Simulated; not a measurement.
# Sb_Ca (0) in a 54-atom cell of CaO (Fm-3m), part 2 of 2

How does the lattice of CaO (Fm-3m) respond to Sb_Ca at charge 0, and which states lie at the filling edge? The model is a cell of 54 host atoms with 1 Ca taken out and 1 Sb put in.

Plane-wave PAW DFT, r2SCAN; relaxation and single points of a defect supercell.

So far: The starting structure; Relaxation, r2SCAN.

## 2. Relaxation, r2SCAN (continued)

Level of this step: plane-wave PAW DFT, r2SCAN; relaxation of all atoms of a defect supercell; PAW set soft_1.

Relaxation path:

```
step  energy less that of the first step (eV)  largest force component (eV/Å)
   1                                   0.0000                          1.0572
   2                                  -0.4000                          0.6862
   3                                  -0.8402                          0.3472
   4                                  -0.9031                          0.3437
   5                                  -0.9386                          0.1716
   6                                  -0.9732                          0.2190
   7                                  -0.8759                          1.0516
   8                                  -1.0114                          0.2553
   9                                  -1.0436                          0.3039
  10                                  -1.0160                          0.3641
  11                                  -1.0722                          0.2243
  12                                  -1.0894                          0.0742
  13                                  -1.0915                          0.0163
  14                                  -1.0915                          0.0163
```

Relaxation steps 7, 10 were tried and not accepted.

The atoms that moved most (Å, from the sites as typed, ahead of the random displacement, the mean shift of all atoms taken out):

```
atom      dx      dy      dz  length
 O46  -0.021   0.335  -0.016   0.336
 O32   0.010  -0.335   0.008   0.335
Ca19  -0.007  -0.102  -0.002   0.102
Ca11   0.001   0.102   0.000   0.102
Ca21  -0.029  -0.050   0.002   0.058
Ca53  -0.036   0.042  -0.001   0.055
Sb51   0.047   0.002   0.028   0.055
  O4  -0.041   0.034   0.001   0.054
```

The largest force component ends at 0.0163 eV/Å, within the tolerance of 0.02 eV/Å. The energy fell by 1.09 eV, counted from the randomly displaced start.

Neighbours of Sb51 at the end:

```
atom  distance (Å)
 O34         2.322
 O50         2.353
 O28         2.435
 O44         2.468
 O46         2.732
 O32         2.734
Ca53         3.362
Ca39         3.366
Ca15         3.374
Ca21         3.375
Ca37         3.384
Ca35         3.395
Ca33         3.408
Ca13         3.411
Ca47         3.414
Ca49         3.418
```

## 3. Single point on the relaxed structure

Defect states can disperse in a cell of this size, so the energy is taken again at a 2×2×2 shifted mesh, on the relaxed structure. This run also reports how far each state near the gap is spread, and the spin density at the nuclei.

The sampling is now a 2×2×2 shifted mesh.

Input file q0_M1.point/input.yaml:

```yaml
crystal:
  checkpoint: "../q0_M1.relax.run"
  host: checkpoint
basis:
  ecutwfc: 500
  xc_grid: 2
hamiltonian:
  xc: r2scan
  pseudopotentials: { kind: paw, paw: { folder: soft_1 } }
kpoints:
  mp_grid: { grid: [2, 2, 2], shift: [0.5, 0.5, 0.5] }
magnetization:
  spin_polarized: true
  initial_magnetization: 1
  spin_locking: { lock_magnetization: hard }
scf:
  occupations: { method: fermi_dirac, width: 0.01 }
  max_iter: 80
output:
  forces: true
  eigenvalues: true
  charged_corrections:
    epsilon: 3.85
    static_epsilon: 16.67
    defect_position: [0.666667, 0.666667, 0.333333]
  eigenstates: { localisation: true }
  populations: true
  efg: {}
  band_densities: [{ bands: [v1, v1] }, { bands: [c1, c1] }]
  write_density: true
  write_potential: true
  volumetric_format: npy
checkpoint:
  read: "../q0_M1.relax.run"
  write: "../q0_M1.point.run"
  compress: false
  write_wavefunctions: false
  write_every: 100000
```

On the command line:

```sh
dft run input.yaml --threads 4 --pin off --max-ram 15073MiB --backend cpu --events-out ev --progress --plain --runs-dir out
```

Numbers of over 12 decimals in the logs are rounded to 6 here.

What it wrote:

```text
[...]
crystal.checkpoint: the structure is that of <dir>, a `relax` run, at its step 14: its result, under r2scan at a charge of 0 e; 54 atoms read, 0 with a starting moment; crystal.structure_sha256 for this input is
Sb: output.efg is read without spin–orbit coupling, which moves field gradients at and beside such atoms by some per cent and up to a factor of two; PAW files take it under magnetization.noncollinear and magnetization.spin_orbit
[...]
Crystal: 54 atoms, lattice volume = 744.345 Å³
Basis set: ecut = 500 eV, 18883 PW (Γ), exchange–correlation on 150×150×150 points (8 copies of the dense FFT grid, shifted against one another)
Bands: 273, of which v1, the nominal top of the filled ones, is band 219 counted from 1 (218 counted from 0)
Symmetry: 1 space group operations
[...]
k-points: 4 of 8 (time reversal used)
[...]
Stability of the state it starts from, as read at its close in the collinear treatment: not read, because the mixer in use, unlike msr1, does not test its closes by its own steps (another_mixer); its run was given moments
Starting moments: Σ|m| = 1 μB on 54 of 54 sites; this step starts from the density that it was given
[...]
SCF iter   8: F=-69311.109509 eV  HF=-69311.109509 eV  |F-HF|=1.22e-9  |Δ(HF+E_count)|=   1.17e-7  Δρ=8.10e-7 (↑7.42e-7 ↓8.10e-7)  dr2=1.35e-8  dr2_τ=2.23e-10  dr2_m=4.13e-10  M=1.000 μB ∫|m|=1.144 μB  ethr=2.29e-11  ⟨swp⟩=22.6  Hψ=19701  notcnv=0
SCF 1 converged in 8 iterations: F = -69311.109509 eV  dr2 = 1.35e-8
[...]
this state was not tested for a lower state beside it, because the mixer in use, unlike msr1, does not test its closes by its own steps (another_mixer; see scf.mixing.algorithm and scf.lower_state_search)
SCF converged after 8 iterations
Magnetization: 1.0000 μB (219.0000 up, 218.0000 down)
Absolute magnetization: 1.1525 μB (∫|ρ↑−ρ↓|, with the PAW one-centre terms)
[...]
Per-site moments (μB) at R_I (Å): [(0.000533394, 0.975383), (-1.3203736643748577e-6, 0.976380), (5.172748928268688e-5, 0.988381), [... 51 left out ...]
Free energy (F): -69311.109509 eV
[...]
Internal energy: -69311.109509 eV  (E = F + TS)
E sigma→0 (E₀):  -69311.109509 eV
Fermi energy:    11.281759 (↑ 11.397692, ↓ 10.223190) eV
[...]
--- Forces (eV/Å), atoms counted from 1 ---
  atom   1  Ca    -0.00085062    -0.00456515    -0.01136070
  atom   2  O     -0.01772990    -0.00941177     0.00018693
  [... 25 atoms left out ...]
  atom  28  O     -0.02062462    -0.01989698    -0.02920433
  [... 3 atoms left out ...]
  atom  32  O     -0.04617101    -0.00281369    -0.02760546
  atom  33  Ca     0.00501805    -0.00605252    -0.00537938
  atom  34  O      0.04617592     0.03142692     0.01767919
  [... 9 atoms left out ...]
  atom  44  O     -0.02354813    -0.02082957    -0.01887715
  atom  45  Ca     0.00073070     0.00218305     0.00343142
  atom  46  O      0.04572352     0.00826581     0.03640992
  [... 2 atoms left out ...]
  atom  49  Ca    -0.00592961    -0.00844283     0.00145596
  atom  50  O      0.01684979     0.02338909     0.03637722
  atom  51  Sb    -0.02027112    -0.01061464    -0.01385574
  [... 3 atoms left out ...]
  max |Σ_I F_I| component: 5.11e-2 eV/Å
--- PAW observables at the nuclei: V_zz in 10²¹ V/m², potentials from the cell's mean, atoms counted from 1 ---
  [... 54 lines on atoms farther from the defect left out ...]
  atom  28  O  V_zz =    +3.808182   η = 0.1400   by run symmetry: allowed
            electrostatic potential = -624.605145 V   contact ρ = 2156.241856 e/Å³   contact ρ_s (e/Å³): all electrons -0.001109, valence +0.017681
  [... 6 lines on atoms farther from the defect left out ...]
  atom  32  O  V_zz =    -1.616114   η = 0.0095   by run symmetry: allowed
[...]
atom  33  Ca V_zz =    +1.012368   η = 0.6804   by run symmetry: allowed
[...]
atom  34  O  V_zz =    +4.779308   η = 0.1834   by run symmetry: allowed
[...]
atom  44  O  V_zz =    +3.500215   η = 0.1294   by run symmetry: allowed
[...]
atom  45  Ca V_zz =    -0.470160   η = 0.3809   by run symmetry: allowed
[...]
atom  46  O  V_zz =    -1.627373   η = 0.0053   by run symmetry: allowed
[...]
atom  49  Ca V_zz =    +1.014540   η = 0.6047   by run symmetry: allowed
[...]
atom  50  O  V_zz =    +4.509910   η = 0.1717   by run symmetry: allowed
[...]
atom  51  Sb V_zz =   -69.759520   η = 0.0101   by run symmetry: allowed
[...]
--- Band table (eV; the first three rows and the last of 8) ---
[...]
[... further k-points left out ...]
--- Löwdin populations: 54 sites ---
  site symbol       q [e]    m [muB]
     0     Ca      8.3319    -0.0002
     1      O      7.3670    -0.0000
  [... 25 atoms left out ...]
    27      O      7.2368     0.0063
  [... 3 atoms left out ...]
    31      O      7.3044     0.1459
    32     Ca      8.3370    -0.0000
    33      O      7.2087     0.0128
  [... 9 atoms left out ...]
    43      O      7.2446     0.0049
    44     Ca      8.3351    -0.0004
    45      O      7.3041     0.1462
  [... 2 atoms left out ...]
    48     Ca      8.3373     0.0001
    49      O      7.2167     0.0108
    50     Sb     14.3265     0.6504
  [... 3 atoms left out ...]
  spilling = 0.017678 (of n_electrons = 437.000000)
--- Band densities, each state counted as filled ---
  window                                       electrons  max residual (eV)  cut levels
  bands: [v1, v1]                    1.000000 + 1.000000             3.6e-4           0
  bands: [c1, c1]                    1.000000 + 1.000000             3.0e-4           0
```

Elapsed: 4.2 min, on 4 threads of Arm Neoverse V1, shared host; peak memory 5.4 GiB.

In the SCF lines HF is the Harris–Foulkes energy and dr2 the Hartree energy of the density residual, in eV; the loop may stop once dr2 is under the threshold and the program's other checks hold. Hψ counts applications of the Hamiltonian.

Under r2SCAN at a 2×2×2 shifted mesh the largest force component on this structure is 0.05 eV/Å.

From eigenstates.tsv, first k-point; energies on the run's zero. The participation number counts the atoms that a state is spread over, of 54; bands count from 0.

```
spin  band  energy (eV)  occupation  participation  largest share on  share
down   212        7.252        1.00           23.1               O46   0.10
down   213        7.266        1.00           22.8                O6   0.10
down   214        7.363        1.00           23.7               O46   0.09
down   215        7.528        1.00           23.2               O32   0.08
down   216        7.529        1.00           23.7               O32   0.08
down   217        8.591        1.00            8.6              Sb51   0.19
down   218       11.805        0.00            5.3              Sb51   0.37
down   219       12.279        0.00           43.7              Sb51   0.06
down   220       12.356        0.00           43.7              Ca39   0.04
down   221       12.363        0.00           45.1              Ca13   0.03
down   222       12.549        0.00           13.1              Sb51   0.23
  up   213        7.229        1.00           24.2               O46   0.07
  up   214        7.326        1.00           26.9               O46   0.05
  up   215        7.485        1.00           27.7                O4   0.05
  up   216        7.505        1.00           23.2               O32   0.06
  up   217        8.265        1.00            9.1              Sb51   0.17
  up   218       10.735        1.00            4.5              Sb51   0.41
  up   219       12.170        0.00           14.0              Sb51   0.22
  up   220       12.281        0.00           10.5              Sb51   0.26
  up   221       12.341        0.00           44.0              Ca39   0.04
  up   222       12.383        0.00           36.3              Sb51   0.09
  up   223       12.388        0.00           35.1              Sb51   0.10
```

Under r2SCAN at the first k-point of a 2×2×2 shifted mesh, the highest filled state is spin up, spread over 4 of 54 atoms, and the lowest empty one, 1.07 eV above it, is spin down, spread over 5 of 54 atoms.

Löwdin populations of the atoms near the centre, and their excess over far atoms of the same element, which can also hold differences between inequivalent host sites (the log counts sites from 0):

```
atom  distance from the centre (Å)  electrons  excess
Sb51                          0.06     14.326       -
 O34                          2.37      7.209  -0.159
 O50                          2.38      7.217  -0.151
 O28                          2.41      7.237  -0.131
 O44                          2.42      7.245  -0.123
 O32                          2.73      7.304  -0.063
 O46                          2.74      7.304  -0.064
Ca49                          3.38      8.337   0.003
```

The largest moments in the atoms' spheres: Sb51 0.17, O46 0.16, O32 0.16, O34 0.02, O50 0.01, O28 0.01 μB.

Contact couplings A = (2/3) μ0 ge μB gN μN ρs / (2S h), for each element's most abundant magnetic isotope:

```
atom  isotope  distance from the centre (Å)  contact spin density (e/Å³)  A (MHz)
Sb51    121Sb                          0.06                        -4.18   -667.3
 O46      17O                          2.74                         1.16   -104.2
 O32      17O                          2.73                         1.16   -103.9
Ca19     43Ca                          4.89                        0.241    -10.8
Ca11     43Ca                          4.90                        0.240    -10.7
 O34      17O                          2.37                       0.0310     -2.8
  O6      17O                          7.18                       0.0298     -2.7
 O50      17O                          2.38                       0.0216     -1.9
Ca21     43Ca                          3.41                      -0.0312      1.4
Ca37     43Ca                          3.40                      -0.0296      1.3
```

Spin density in the ac plane at fractional y = 0.667, through the centre, with atoms of Ca and Sb within 0.45 Å of it.

Ten even steps from '0' (-0.47 × 1e-2 e/Å³) to '9' (9.19 × 1e-2 e/Å³), each cell a mean:
```
00000000000000000000000000000
00000000000000000000000000000
00000000000000000000000000000
00000000000000000000000000000
00000000000000000000000000000
00000000000000000000000000000
00000000000000000000000000000
00000000000000000000000000000
00000000000000000000000000000
00000000000000000000000000000
00000000000000000111000000000
00000000000000001222100000000
00000000000000000245421000000
00000000000000110037963100000
00000000000001232014697310000
00000000000001246447658521000
00000000000000136855314421000
00000000000000013685200221000
00000000000000001256410000000
00000000000000000112321000000
00000000000000000001111000000
00000000000000000000000000000
00000000000000000000000000000
00000000000000000000000000000
```
Columns run along a (10.2 Å), rows up along c (10.2 Å). Atoms in or near the plane, at fractional coordinates: Ca at (0.00, 0.00), Ca at (0.00, 0.34), Ca at (0.00, 0.67), Ca at (0.33, 0.00), Ca at (0.33, 0.33), Ca at (0.33, 0.67), Ca at (0.66, 0.00), Sb at (0.67, 0.34), Ca at (0.67, 0.67).

Electrostatic potential energy in the ac plane at fractional y = 0.667, through the centre, with atoms of Ca and Sb within 0.45 Å of it. With pseudopotentials it is smooth inside the atoms' cores, unlike the true potential.

Values in eV, 13 rows by 16 columns, each cell a mean:
```
-41 -15   8  10  -4 -37 -28   4  10   3 -27 -35  -2  10   8 -16
  4   4   9  11  10   6   4   8  11  11   8   4   7  11  11   9
  9  11  11   8   4   7  11  11  10   6   6  10  11  10   7   5
-23   5  10   3 -29 -33  -2  10   8 -13 -37 -13   8  10  -4 -36
-51 -14   9   8 -17 -50 -29   5  10  -2 -42 -46  -3  10   4 -31
 -6  -2   8  11   9  -2  -5   6  11  10   2  -8   1  10  11   6
 10  10  11  10   9  10  10  10   9   6   7   9  10  10   9   8
 -8   9  11   5 -14 -13   6  11   5 -18 -22  -6   9   9  -2 -22
-51  -9   9   6 -26 -55 -24   7   8 -15 -31 -29  -5   9   0 -42
-21  -8   8  11   4 -19 -19   4  11   7 -12 -23  -9   9  10  -1
  9   9  10  11  10   9   8   9  10  10  10   7   8  10  10  10
  4  11  11   6  -4   0   9  11   8  -2  -4   7  11  10   3  -4
-40  -1  10   4 -32 -49 -13   9   8 -18 -52 -26   6  10  -3 -45
```
Columns run along a (10.2 Å; values clipped at the 3rd and 97th percentile), rows up along c (10.2 Å). Atoms in or near the plane, at fractional coordinates: Ca at (0.00, 0.00), Ca at (0.00, 0.34), Ca at (0.00, 0.67), Ca at (0.33, 0.00), Ca at (0.33, 0.33), Ca at (0.33, 0.67), Ca at (0.66, 0.00), Sb at (0.67, 0.34), Ca at (0.67, 0.67).

Valence density in the ac plane at fractional y = 0.667, through the centre, with atoms of Ca and Sb within 0.45 Å of it. It is the smooth field of the valence electrons, not physical close to the nuclei.

Ten steps, logarithmic in the rise over the least value, from '_' (0 e/Å³) to '@' (14 e/Å³), each cell a mean:
```
%%##++::______::++##%%##==..______--**####**--______..==##
++**++::________::==**++==..________--++**++--..______..--
..::::..__________..::::::____________..::::..____________
__________________________________________________________
______________....________________....________________..__
--..________..--====::__________::--==--..________..--====
**==..______::++####**--________::++####++::______..==**##
%%##==..____..==##%%%%**--______::++##%%##++::______--**%%
%%##++::______::++######==..______--**##%%**==..____..==##
++**++::________::==++++==..________--++**++--..______..--
..::::..____________::::..____________..::::..____________
__________________________________..______________________
________________..____________....::::....__________......
--..________..--==--::________..::==++==::..______..--====
**==..______::==**##**--______..--**%%%%**--..____..==**##
%%##==..____..==##%%%%**--____..::**@@@@@@**--..____--**%%
####++::______::++##%%##==..____..--##%%@@##==::____..==**
++++==::________::==****==..______..--++**++--::..____..--
..::::..__________..::::::..________..::::::::..__________
________________________________________......____________
______________....________________....________________..__
::..________..--====::__________::====--..________..::====
**==..______::++####**--________--**####++::______..==**##
%%##==..____..==##%%%%**--______::**##%%##++::______--**%%
```
Columns run along a (10.2 Å), rows up along c (10.2 Å). Atoms in or near the plane, at fractional coordinates: Ca at (0.00, 0.00), Ca at (0.00, 0.34), Ca at (0.00, 0.67), Ca at (0.33, 0.00), Ca at (0.33, 0.33), Ca at (0.33, 0.67), Ca at (0.66, 0.00), Sb at (0.67, 0.34), Ca at (0.67, 0.67).

From the caveats of place-levels on the r2SCAN run of this state at a 2×2×2 shifted mesh, each cut to its opening words:

- charge 0 (1 μB): its alignment with the host at atomic sites is doubtful: the cell is too small to show whether the defect's potential has decayed: take a larger one
- charge 0 (1 μB): flagged: stability check not made

## 4. Outcome

* charge: 0
* total moment: 1.00 μB, locked in the input
* energy gained in the first finished relaxation of this state as set up: 1.09 eV, from the randomly displaced start
* largest displacement from the ideal sites: 0.34 Å
* neighbours of Sb51: O 2.32, O 2.35, O 2.43, O 2.47, O 2.73, O 2.73 Å
* move of Sb51 off its site: 0.05 Å
* highest filled state at the first k-point: spin up, spread over 4 of 54 atoms
* lowest empty state at the first k-point: 1.07 eV above it, spin down, spread over 5 of 54 atoms
* largest contact hyperfine coupling: -667 MHz (121Sb, Sb51)

In words: At charge 0 the cell relaxes by 1.09 eV from its start (a figure that depends in part on that start) in its first finished relaxation; after the last one (r2SCAN) atoms stand up to 0.34 Å from the ideal sites; at the first k-point the highest filled state is spread over 4 of 54 atoms and the lowest empty one lies 1.07 eV above it. place-levels (r2SCAN) holds charge 0 at 1 μB, and puts (+1/0) at 3.80 eV (no change of the lowest state) and (0/−1) at 3.80 eV (no change of the lowest state) above the valence top, with a gap of 4.20 eV. The energy fell by 1.091 eV from the randomly displaced start; against the sites as typed, O46 ends farthest off, by 0.34 Å, once the mean shift is taken out. Keep in mind: r2SCAN makes the gap too small and tends to spread out bound carriers; spin–orbit coupling, which can matter with heavy atoms, is left out.

[Logs are printed without paths, hosts, clocks, repeated set-up lines and the standing remarks that a program may print on its own settings, such as how far it seeks lower states.]

[Hosts, paths, dates, database ids (printed as entryN), source tags and the programs' standing remarks are cut or masked in the printed files.]

[A defect's name tells the site on which it was built; relaxed atoms can leave that site.]

[For some hosts the program warned that the k-mesh of the response run may be too coarse for force constants and the static dielectric constant; such warnings are not shown here.]
